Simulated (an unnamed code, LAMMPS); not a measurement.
# Which site? Y in place of Zr in amorphous 86ZrO2-14SiO2 (mol %) (84 atoms)

At which site of amorphous 86ZrO2-14SiO2 (mol %) (84 atoms) does Y in place of Zr cost least, and what about the site decides it?

Program: the unnamed code. Level of theory: Kohn-Sham DFT, PBE, PAW (set soft_2), plane waves. Results are calculated unless marked as measured.

## (1) The starting structure

The cell holds 84 atoms: 24 Zr, 4 Si and 56 O. Its edges and angles: a = 10.403 Å, b = 10.403 Å, c = 10.403 Å, α = 90.0°, β = 90.0°, γ = 90.0°. 84 atoms (24 Zr, 4 Si, 56 O) placed at random at 4.72 g/cm³, melted at 5000 K for 10 ps at fixed volume with the Morse and Coulomb pair potential with partial charges (Pedone, Malavasi, Menziani, Cormack and Segre, J. Phys. Chem. B 110, 11780 (2006)). Quenched from 5000 K to 300 K at 50 K/ps and fixed volume, held 5 ps, then minimised at fixed cell.

Limits known from the start: The quench rate of 50 K/ps far exceeds what a furnace or splat quench reaches, so expect more defects and frozen-in strain than in a real sample. The starting topology of bonds comes from the classical model, and needn't be the one that DFT or experiment would give. Sampling is at Γ alone, for a cell whose shortest periodic width is 10 Å.

## (2) Single point at the start

The forces at the start show how far the geometry lies from a minimum of this functional.

The input, input.yaml:

```yaml
crystal:
  lattice:
    - [10.4028, 0.0, 0.0]
    - [0.0, 10.4028, 0.0]
    - [0.0, 0.0, 10.4028]
  atoms:
    - { symbol: Zr, position: [0.94964, 0.52872, 0.77941] }
    - { symbol: Zr, position: [0.54257, 0.31229, 0.9853] }
    - { symbol: Zr, position: [0.48615, 0.61935, 0.8636] }
    - { symbol: Zr, position: [0.18962, 0.51619, 0.24431] }
    - { symbol: Zr, position: [0.25538, 0.02963, 0.96488] }
    - { symbol: Zr, position: [0.32162, 0.22666, 0.19424] }
    - { symbol: Zr, position: [0.63025, 0.95099, 0.99682] }
    - { symbol: Zr, position: [0.28917, 0.97564, 0.448] }
    - { symbol: Zr, position: [0.91539, 0.3972, 0.48785] }
    - { symbol: Zr, position: [0.02247, 0.3212, 0.99896] }
    - { symbol: Zr, position: [0.94636, 0.84777, 0.80392] }
    - { symbol: Zr, position: [0.40216, 0.65331, 0.57892] }
    - { symbol: Zr, position: [0.74776, 0.13694, 0.79007] }
    - { symbol: Zr, position: [0.58316, 0.07952, 0.42809] }
    - { symbol: Zr, position: [0.70946, 0.76391, 0.33966] }
    - { symbol: Zr, position: [0.43792, 0.77158, 0.14773] }
    - { symbol: Zr, position: [0.07884, 0.15865, 0.72322] }
    - { symbol: Zr, position: [0.62735, 0.37972, 0.61803] }
    - { symbol: Zr, position: [0.08513, 0.71322, 0.48472] }
    - { symbol: Zr, position: [0.03253, 0.85922, 0.21052] }
    - { symbol: Zr, position: [0.55023, 0.48383, 0.32038] }
    - { symbol: Zr, position: [0.76782, 0.62495, 0.02602] }
    - { symbol: Zr, position: [0.91575, 0.98451, 0.47149] }
    - { symbol: Zr, position: [0.26184, 0.33695, 0.52751] }
    - { symbol: Si, position: [0.27279, 0.42892, 0.8222] }
    - { symbol: Si, position: [0.17485, 0.70492, 0.97327] }
    - { symbol: Si, position: [0.85171, 0.16385, 0.25589] }
    - { symbol: Si, position: [0.46414, 0.94283, 0.71756] }
    - { symbol: O, position: [0.46842, 0.78438, 0.72652] }
    - { symbol: O, position: [0.15632, 0.19712, 0.90559] }
    - { symbol: O, position: [0.62112, 0.49988, 0.96757] }
    - { symbol: O, position: [0.71653, 0.42936, 0.43515] }
    - { symbol: O, position: [0.62243, 0.86861, 0.1922] }
    - { symbol: O, position: [0.39443, 0.58881, 0.22884] }
    - { symbol: O, position: [0.26152, 0.79708, 0.54712] }
    - { symbol: O, position: [0.15096, 0.84611, 0.04124] }
    - { symbol: O, position: [0.66473, 0.14789, 0.99094] }
    - { symbol: O, position: [0.71925, 0.93307, 0.45005] }
    - { symbol: O, position: [0.9759, 0.83864, 0.60702] }
    - { symbol: O, position: [0.33556, 0.69769, 0.97872] }
    - { symbol: O, position: [0.24843, 0.54818, 0.49344] }
    - { symbol: O, position: [0.90442, 0.01328, 0.2575] }
    - { symbol: O, position: [0.34466, 0.99738, 0.78743] }
    - { symbol: O, position: [0.91917, 0.23325, 0.84467] }
    - { symbol: O, position: [0.46365, 0.98114, 0.56293] }
    - { symbol: O, position: [0.70128, 0.15392, 0.28686] }
    - { symbol: O, position: [0.59156, 0.99512, 0.78933] }
    - { symbol: O, position: [0.46707, 0.39266, 0.49087] }
    - { symbol: O, position: [0.55038, 0.54958, 0.68569] }
    - { symbol: O, position: [0.61006, 0.29056, 0.79622] }
    - { symbol: O, position: [0.20954, 0.12738, 0.55848] }
    - { symbol: O, position: [0.49863, 0.34344, 0.1854] }
    - { symbol: O, position: [0.83048, 0.68374, 0.83372] }
    - { symbol: O, position: [0.68175, 0.60646, 0.21555] }
    - { symbol: O, position: [0.01595, 0.47816, 0.33959] }
    - { symbol: O, position: [0.90144, 0.07476, 0.65213] }
    - { symbol: O, position: [0.18117, 0.35442, 0.11518] }
    - { symbol: O, position: [0.90646, 0.77704, 0.37106] }
    - { symbol: O, position: [0.31328, 0.57081, 0.74915] }
    - { symbol: O, position: [0.55435, 0.66318, 0.43416] }
    - { symbol: O, position: [0.98608, 0.57502, 0.58782] }
    - { symbol: O, position: [0.13495, 0.59874, 0.06896] }
    - { symbol: O, position: [0.08062, 0.70079, 0.84862] }
    - { symbol: O, position: [0.89769, 0.47999, 0.97076] }
    - { symbol: O, position: [0.20016, 0.07066, 0.15846] }
    - { symbol: O, position: [0.387, 0.43695, 0.92354] }
    - { symbol: O, position: [0.06851, 0.32282, 0.59792] }
    - { symbol: O, position: [0.59861, 0.74517, 0.98129] }
    - { symbol: O, position: [0.40257, 0.1251, 0.35514] }
    - { symbol: O, position: [0.25829, 0.34775, 0.33584] }
    - { symbol: O, position: [0.1439, 0.70938, 0.29356] }
    - { symbol: O, position: [0.91066, 0.24286, 0.14516] }
    - { symbol: O, position: [0.6597, 0.18463, 0.57786] }
    - { symbol: O, position: [0.38372, 0.86549, 0.31169] }
    - { symbol: O, position: [0.8876, 0.76715, 0.1006] }
    - { symbol: O, position: [0.39463, 0.18038, 0.01573] }
    - { symbol: O, position: [0.42868, 0.93139, 0.02946] }
    - { symbol: O, position: [0.81892, 0.41464, 0.66903] }
    - { symbol: O, position: [0.90779, 0.2029, 0.40463] }
    - { symbol: O, position: [0.09843, 0.93701, 0.39673] }
    - { symbol: O, position: [0.80882, 0.95921, 0.8928] }
    - { symbol: O, position: [0.11956, 0.4366, 0.84411] }
    - { symbol: O, position: [0.08865, 0.98162, 0.82352] }
    - { symbol: O, position: [0.30715, 0.32783, 0.71644] }
kpoints:
  mp_grid: { grid: [1, 1, 1] }
hamiltonian:
  xc: pbe
scf:
  occupations: { method: fermi_dirac, width: 0.025 }
output:
  forces: true
```

Started as:

```sh
$ dft run input.yaml --threads 4 --pin off --max-ram 8192MiB --backend cpu --events-out ev --progress --plain --runs-dir out
```

Numbers of over 12 decimals in the logs are rounded to 6 here.

The program printed:

```text
[...]
Pseudopotentials: kind: paw
Pseudopotential: Zr, paw, valence charge 12, recommended cutoff 420 eV (normal), Zr.paw
Pseudopotential: Si, paw, valence charge 4, recommended cutoff 420 eV (normal), Si.paw
Pseudopotential: O, paw, valence charge 6, recommended cutoff 420 eV (normal), O.paw
[... 5 lines on functional and potentials left out ...]
Crystal: 84 atoms, lattice volume = 1125.773 Å³
Basis set: ecut = 420 eV, 22119 PW (Γ), exchange–correlation on 144×144×144 points (8 copies of the dense FFT grid, shifted against one another)
Bands: 404, of which v1, the nominal top of the filled ones, is band 320 counted from 1 (319 counted from 0)
Symmetry: 1 space group operations
Space group: P1 (ITA 1), of the structure as read, at distance tolerance 1.0e-4 Å
k-points: 1
[... 7 lines on functional and potentials left out ...]
Initial density: superposition of atomic densities (neutral atoms: chi_scale 0, normalization atom), corrected by the library's trained network
Initial wavefunctions: pseudopotential atomic-orbital guess
[...]
SCF iter   1: F=—  HF=-134857.445328 eV  |F-HF|=—  |Δ(HF+E_count)|=         —  Δρ=4.21e-3  dr2=1.67e-1  ethr=1.77e-3  ⟨swp⟩=6.0  Hψ=1494  notcnv=0  defer=47
preconditioner: auto → Resta (q_TF=auto, 2.483 Å⁻¹)  ε∞=3.9  [insulator: Δε(μ)=3.236 eV  Ē_g=15.846 eV  σ=0.025 eV  W_gap=1.00  n_scr=256 (ndim 8)  ℏωp=26.9 eV  f_vac=0.079  D(μ)=0.00/eV (n_scr^D=0)  ε∞_Penn≈3.9]
SCF iter   2: F=—  HF=-134857.423775 eV  |F-HF|=—  |Δ(HF+E_count)|=   2.16e-2  Δρ=2.21e-3  dr2=2.97e-2  ethr=2.60e-5  ⟨swp⟩=2.0  Hψ=795  notcnv=0  defer=74
SCF iter   3: F=—  HF=-134857.425550 eV  |F-HF|=—  |Δ(HF+E_count)|=   1.78e-3  Δρ=1.02e-3  dr2=8.48e-3  ethr=4.64e-6  ⟨swp⟩=2.0  Hψ=511  notcnv=0  defer=41
automatic band count: iteration 3 solves 371 bands in place of 404: the levels show a gap, and the empty bands left out lie too high to hold charge; the band table lists the bands solved (type scf.n_extra_bands for more)
SCF iter   4: F=—  HF=-134857.427759 eV  |F-HF|=—  |Δ(HF+E_count)|=   2.21e-3  Δρ=2.71e-4  dr2=8.20e-4  ethr=1.33e-6  ⟨swp⟩=2.0  Hψ=502  notcnv=0  defer=41
SCF iter   5: F=—  HF=-134857.428056 eV  |F-HF|=—  |Δ(HF+E_count)|=   2.97e-4  Δρ=1.72e-4  dr2=3.33e-4  ethr=1.28e-7  ⟨swp⟩=2.0  Hψ=552  notcnv=0  defer=41
[...]
SCF iter  10: F=—  HF=-134857.430561 eV  |F-HF|=—  |Δ(HF+E_count)|=   1.29e-7  Δρ=3.36e-6  dr2=1.29e-7  ethr=7.18e-11  ⟨swp⟩=2.0  Hψ=552  notcnv=0  defer=41
SCF iter  11: F=-134857.430561 eV  HF=-134857.430561 eV  |F-HF|=7.42e-9  |Δ(HF+E_count)|=   2.36e-8  Δρ=9.19e-7  dr2=1.22e-8  ethr=1.56e-11  ⟨swp⟩=4.0  Hψ=940  notcnv=0
SCF 1 converged in 11 iterations: F = -134857.430561 eV  dr2 = 1.22e-8
[...]
SCF converged after 11 iterations
Free energy (F): -134857.430561 eV
Harris-Foulkes:  -134857.430561 eV  (|F-HF|=7.42e-9)
Internal energy: -134857.430561 eV  (E = F + TS)
E sigma→0 (E₀):  -134857.430561 eV
Fermi energy:    9.510728 eV
--- Per-component energies (eV) ---
[...]
Σ components = -134857.430561   (vs F -134857.430561, Δ=0.00e0)
--- Forces (eV/Å), atoms counted from 1 ---
  atom   1  Zr    -0.67368894     0.32395254    -0.76029734
  atom   2  Zr    -0.18361931    -0.66400471     0.17016283
  atom   3  Zr     0.16984485    -0.87496541    -0.09959330
  atom   4  Zr    -0.66368938     0.28406932     0.14514551
[...]
atom  84  O      0.37562971    -1.96395302    -1.27697895
  max |Σ_I F_I| component: 5.71e-5 eV/Å
```

Elapsed: 41 s, on 4 threads of Intel Xeon at 2.50GHz (Skylake/Cascade Lake), shared host; peak memory 1.6 GiB.

In the SCF lines HF is the Harris–Foulkes energy and dr2 the Hartree energy of the density residual, in eV; the loop may stop once dr2 is under the threshold and the program's other checks hold. Hψ counts applications of the Hamiltonian.

The r.m.s. force at the start is 0.66 eV/Å.

## (3) Relaxation

The atoms are relaxed in the fixed cell, aiming at the force tolerance of the input.

The input, input.yaml:

```yaml
crystal:
  lattice:
    - [10.4028, 0.0, 0.0]
    - [0.0, 10.4028, 0.0]
    - [0.0, 0.0, 10.4028]
  atoms:
    [... the 84 atom lines of step 2 ...]
kpoints:
  mp_grid: { grid: [1, 1, 1] }
hamiltonian:
  xc: pbe
scf:
  occupations: { method: fermi_dirac, width: 0.025 }
output:
  forces: true
relax:
  f_tol: 0.05
  max_steps: 150
```

The program printed:

```text
[...]
Crystal: 84 atoms, lattice volume = 1125.773 Å³
Basis set: ecut = 420 eV, 22119 PW (Γ), exchange–correlation on 144×144×144 points (8 copies of the dense FFT grid, shifted against one another)
Bands: 404, of which v1, the nominal top of the filled ones, is band 320 counted from 1 (319 counted from 0)
Symmetry: 1 space group operations
[...]
k-points: 1
[...]
SCF iter   1: F=—  HF=-134857.445328 eV  |F-HF|=—  |Δ(HF+E_count)|=         —  Δρ=4.21e-3  dr2=1.67e-1  ethr=1.77e-3  ⟨swp⟩=6.0  Hψ=1494  notcnv=0  defer=47
[...]
SCF iter   6: F=-134857.430548 eV  HF=-134857.430524 eV  |F-HF|=2.46e-5  |Δ(HF+E_count)|=   3.85e-5  Δρ=5.50e-5  dr2=3.61e-5  ethr=9.77e-9  ⟨swp⟩=2.0  Hψ=1229  notcnv=0
SCF 1 converged in 6 iterations: F = -134857.430548 eV  dr2 = 3.61e-5
[...]
relax step   1: F+E_penalty+E_count = -134857.43054839 eV  Δ(F+E_penalty+E_count) = +0.000e0 eV  max|allowed force component| = 2.697e0 eV/Å  Δτ_max = 0.0000 Å  (6 SCF iters, dr2 threshold 6.25e-5 eV, accepted)
[...]
relax step   2: F+E_penalty+E_count = -134858.92576938 eV  Δ(F+E_penalty+E_count) = -1.495e0 eV  max|allowed force component| = 1.599e0 eV/Å  Δτ_max = 0.1220 Å  (7 SCF iters, dr2 threshold 1.00e-4 eV, accepted)
[...]
relax step   3: F+E_penalty+E_count = -134859.59450802 eV  Δ(F+E_penalty+E_count) = -6.687e-1 eV  max|allowed force component| = 9.881e-1 eV/Å  Δτ_max = 0.0875 Å  (6 SCF iters, dr2 threshold 1.00e-4 eV, accepted)
relax step   4: F+E_penalty+E_count = -134860.04650305 eV  Δ(F+E_penalty+E_count) = -4.520e-1 eV  max|allowed force component| = 2.862e-1 eV/Å  Δτ_max = 0.2000 Å  (6 SCF iters, dr2 threshold 1.00e-4 eV, accepted)
relax step   5: F+E_penalty+E_count = -134860.17759461 eV  Δ(F+E_penalty+E_count) = -1.311e-1 eV  max|allowed force component| = 2.786e-1 eV/Å  Δτ_max = 0.2000 Å  (8 SCF iters, dr2 threshold 6.87e-6 eV, accepted)
relax step   6: F+E_penalty+E_count = -134860.21995317 eV  Δ(F+E_penalty+E_count) = -4.236e-2 eV  max|allowed force component| = 2.535e-1 eV/Å  Δτ_max = 0.2000 Å  (7 SCF iters, dr2 threshold 6.51e-6 eV, accepted)
relax step   7: F+E_penalty+E_count = -134860.25163296 eV  Δ(F+E_penalty+E_count) = -3.168e-2 eV  max|allowed force component| = 4.306e-1 eV/Å  Δτ_max = 0.1609 Å  (6 SCF iters, dr2 threshold 5.32e-5 eV, accepted)
relax step   8: F+E_penalty+E_count = -134860.32501020 eV  Δ(F+E_penalty+E_count) = -7.338e-2 eV  max|allowed force component| = 2.661e-1 eV/Å  Δτ_max = 0.1950 Å  (6 SCF iters, dr2 threshold 1.00e-4 eV, accepted)
relax step   9: F+E_penalty+E_count = -134860.32102290 eV  Δ(F+E_penalty+E_count) = +3.987e-3 eV  max|allowed force component| = 6.635e-1 eV/Å  Δτ_max = 0.1952 Å  (7 SCF iters, dr2 threshold 2.70e-5 eV, rejected (line search))
relax step  10: F+E_penalty+E_count = -134860.39890035 eV  Δ(F+E_penalty+E_count) = -7.389e-2 eV  max|allowed force component| = 1.709e-1 eV/Å  Δτ_max = 0.0976 Å  (9 SCF iters, accepted)
relax step  11: F+E_penalty+E_count = -134860.43633173 eV  Δ(F+E_penalty+E_count) = -3.743e-2 eV  max|allowed force component| = 1.484e-1 eV/Å  Δτ_max = 0.1000 Å  (6 SCF iters, dr2 threshold 1.12e-5 eV, accepted)
relax step  12: F+E_penalty+E_count = -134860.48335697 eV  Δ(F+E_penalty+E_count) = -4.703e-2 eV  max|allowed force component| = 1.614e-1 eV/Å  Δτ_max = 0.1463 Å  (7 SCF iters, dr2 threshold 9.08e-6 eV, accepted)
relax step  13: F+E_penalty+E_count = -134860.51597426 eV  Δ(F+E_penalty+E_count) = -3.262e-2 eV  max|allowed force component| = 3.166e-1 eV/Å  Δτ_max = 0.1953 Å  (7 SCF iters, dr2 threshold 1.96e-5 eV, accepted)
relax step  14: F+E_penalty+E_count = -134860.56309269 eV  Δ(F+E_penalty+E_count) = -4.712e-2 eV  max|allowed force component| = 9.632e-2 eV/Å  Δτ_max = 0.2000 Å  (6 SCF iters, dr2 threshold 1.00e-4 eV, accepted)
relax step  15: F+E_penalty+E_count = -134860.56707250 eV  Δ(F+E_penalty+E_count) = -3.980e-3 eV  max|allowed force component| = 1.538e-1 eV/Å  Δτ_max = 0.0643 Å  (9 SCF iters, accepted)
relax step  16: F+E_penalty+E_count = -134860.57166767 eV  Δ(F+E_penalty+E_count) = -4.595e-3 eV  max|allowed force component| = 7.967e-2 eV/Å  Δτ_max = 0.0513 Å  (9 SCF iters, accepted)
[...]
relax step  17: F+E_penalty+E_count = -134860.57425251 eV  Δ(F+E_penalty+E_count) = -2.585e-3 eV  max|allowed force component| = 3.396e-2 eV/Å  Δτ_max = 0.0276 Å  (9 SCF iters, accepted)
SCF converged after 9 iterations
Free energy (F): -134860.574253 eV
[...]
Internal energy: -134860.574253 eV  (E = F + TS)
E sigma→0 (E₀):  -134860.574253 eV
Fermi energy:    9.483905 eV
[...]
--- Forces (eV/Å), atoms counted from 1 ---
  atom   1  Zr    -0.01706406     0.01949880    -0.00094454
  atom   2  Zr     0.01675216    -0.00890364     0.01427983
  atom   3  Zr     0.01507353     0.01380604     0.00983452
  atom   4  Zr     0.00149076     0.01289982    -0.01799371
  atom   5  Zr     0.00485211    -0.01414017     0.02276566
  atom   6  Zr    -0.01408810    -0.01133580    -0.00659287
  atom   7  Zr     0.00202560    -0.02242420     0.02192774
  atom   8  Zr    -0.01146206    -0.01142100    -0.00906601
  atom   9  Zr    -0.01739156    -0.00566865    -0.00462261
  atom  10  Zr    -0.01835406    -0.00177897     0.01744760
  atom  11  Zr    -0.01636826     0.01816885    -0.00624059
  atom  12  Zr     0.00747686     0.01823429    -0.01559464
  atom  13  Zr     0.02471208    -0.02047230     0.01072147
  atom  14  Zr     0.00622968    -0.01045119     0.00219569
[...]
atom  83  O     -0.00031357     0.00623369    -0.00262015
  atom  84  O      0.01066996     0.00020472     0.00420104
  max |Σ_I F_I| component: 4.01e-5 eV/Å
--- Relaxed structure (17 steps of the walk, 16 accepted, 0 SCFs on fresh bases) ---
  F+E_penalty+E_count = -134860.57425251 eV   max|allowed force component| = 3.396e-2 eV/Å
  atoms:
    - { symbol: Zr, position: [0.952524, 0.541899, 0.779224] }
    - { symbol: Zr, position: [0.533879, 0.313510, 0.976885] }
    - { symbol: Zr, position: [0.482234, 0.623811, 0.860496] }
    - { symbol: Zr, position: [0.210100, 0.515889, 0.254839] }
[...]
- { symbol: O, position: [0.292548, 0.328361, 0.685517] }
```

The job ended after 8.9 min (4 threads; peak memory 1.6 GiB; 18 min of CPU time).

The relaxation converged after 17 steps, 3.14 eV below its start, with a largest force component of 0.034 eV/Å.

## (4) Single point at the relaxed geometry

One more single point at the end of the walk gives the fuller output and checks the residual forces.

The input, input.yaml:

```yaml
crystal:
  lattice:
    - [10.4028, 0.0, 0.0]
    - [0.0, 10.4028, 0.0]
    - [0.0, 0.0, 10.4028]
  atoms:
    - { symbol: Zr, position: [0.95252, 0.5419, 0.77922] }
    - { symbol: Zr, position: [0.53388, 0.31351, 0.97689] }
    - { symbol: Zr, position: [0.48223, 0.62381, 0.8605] }
    - { symbol: Zr, position: [0.2101, 0.51589, 0.25484] }
    - { symbol: Zr, position: [0.25181, 0.03335, 0.96978] }
    - { symbol: Zr, position: [0.33452, 0.2162, 0.20064] }
    [... 72 atom lines left out ...]
    - { symbol: O, position: [0.90786, 0.18112, 0.41902] }
    - { symbol: O, position: [0.09608, 0.91815, 0.40341] }
    - { symbol: O, position: [0.80131, 0.95792, 0.90312] }
    - { symbol: O, position: [0.11897, 0.43868, 0.84003] }
    - { symbol: O, position: [0.08522, 0.9858, 0.84436] }
    - { symbol: O, position: [0.29255, 0.32836, 0.68552] }
kpoints:
  mp_grid: { grid: [1, 1, 1] }
hamiltonian:
  xc: pbe
scf:
  occupations: { method: fermi_dirac, width: 0.025 }
output:
  forces: true
  stress: true
  populations: true
  dos:
    method: { smearing: { sigma: 0.08 } }
    de: 0.1
    projected: { site_lists: { O: [O], Si: [Si], Zr: [Zr] } }
  eigenvalues: true
  write_density: true
  write_potential: true
  volumetric_format: npy
```

The program printed:

```text
[...]
Crystal: 84 atoms, lattice volume = 1125.773 Å³
Basis set: ecut = 420 eV, 22119 PW (Γ), exchange–correlation on 144×144×144 points (8 copies of the dense FFT grid, shifted against one another)
Bands: 404, of which v1, the nominal top of the filled ones, is band 320 counted from 1 (319 counted from 0)
Symmetry: 1 space group operations
[...]
k-points: 1
[...]
SCF iter   1: F=—  HF=-134860.575363 eV  |F-HF|=—  |Δ(HF+E_count)|=         —  Δρ=3.89e-3  dr2=1.41e-1  ethr=1.77e-3  ⟨swp⟩=6.0  Hψ=1475  notcnv=0  defer=50
[...]
SCF iter  11: F=-134860.574251 eV  HF=-134860.574251 eV  |F-HF|=7.16e-9  |Δ(HF+E_count)|=   3.73e-9  Δρ=7.87e-7  dr2=7.49e-9  ethr=1.56e-11  ⟨swp⟩=8.0  Hψ=2287  notcnv=0
SCF 1 converged in 11 iterations: F = -134860.574251 eV  dr2 = 7.49e-9
[...]
SCF converged after 11 iterations
Free energy (F): -134860.574251 eV
[...]
Internal energy: -134860.574251 eV  (E = F + TS)
E sigma→0 (E₀):  -134860.574251 eV
Fermi energy:    9.483869 eV
[...]
--- Forces (eV/Å), atoms counted from 1 ---
  atom   1  Zr    -0.01620728     0.01951182     0.00013027
  atom   2  Zr     0.01595248    -0.00835551     0.01342184
  atom   3  Zr     0.01521894     0.01359962     0.00895745
  atom   4  Zr     0.00150130     0.01274302    -0.01903677
  atom   5  Zr     0.00523000    -0.01437415     0.02264807
  atom   6  Zr    -0.01469871    -0.01110900    -0.00670238
  atom   7  Zr     0.00161962    -0.02282736     0.02216404
  atom   8  Zr    -0.01135050    -0.01273818    -0.00915414
  atom   9  Zr    -0.01715235    -0.00599888    -0.00418165
  atom  10  Zr    -0.01771435    -0.00140631     0.01743472
  atom  11  Zr    -0.01606525     0.01726905    -0.00624872
  atom  12  Zr     0.00862374     0.01765871    -0.01476498
  atom  13  Zr     0.02375848    -0.02051055     0.01057199
  atom  14  Zr     0.00646436    -0.01130112     0.00226569
[...]
atom  83  O     -0.00063878     0.00679246    -0.00303165
  atom  84  O      0.01017967     0.00025356     0.00342627
  max |Σ_I F_I| component: 3.50e-5 eV/Å
--- Stress (GPa, compression-positive) ---
       -1.912066      -0.976843       0.154760
       -0.976842      -0.564609       1.716673
        0.154760       1.716672      -0.912655
  P = ⅓ Tr σ = -1.1298 GPa (-11.298 kbar)
--- Band table (eV) ---
[...]
--- Löwdin populations: 84 sites ---
  site symbol       q [e]
     0     Zr     10.4937
     1     Zr     10.5021
     2     Zr     10.5153
[...]
83      O      6.7415
  spilling = 0.005338 (of n_electrons = 640.000000)
```

Run time: 78 s. Hardware: 4 threads; peak memory 1.6 GiB; 2.5 min of CPU time.

Read from the output:

| Item | Value |
| --- | --- |
| free energy | -134860.5743 eV |
| free energy per atom | -1605.4830 eV/atom |
| SCF cycles | 11 |
| pressure | -1.13 GPa |
| r.m.s. force component | 0.01041 eV/Å |
| longest force | 0.04949 eV/Å |
| Fermi energy | 9.484 eV |
| gap (highest filled to lowest empty level) | 3.588 eV |
| spilling of the projection | 0.005338 |

(Continued in part 2 of 3.)

[Logs are printed without paths, hosts, clocks, repeated set-up lines and the standing remarks that a program may print on its own settings, such as how far it seeks lower states.]

[Hosts, paths, dates, database ids (printed as entryN), source tags and the programs' standing remarks are cut or masked in the printed files.]
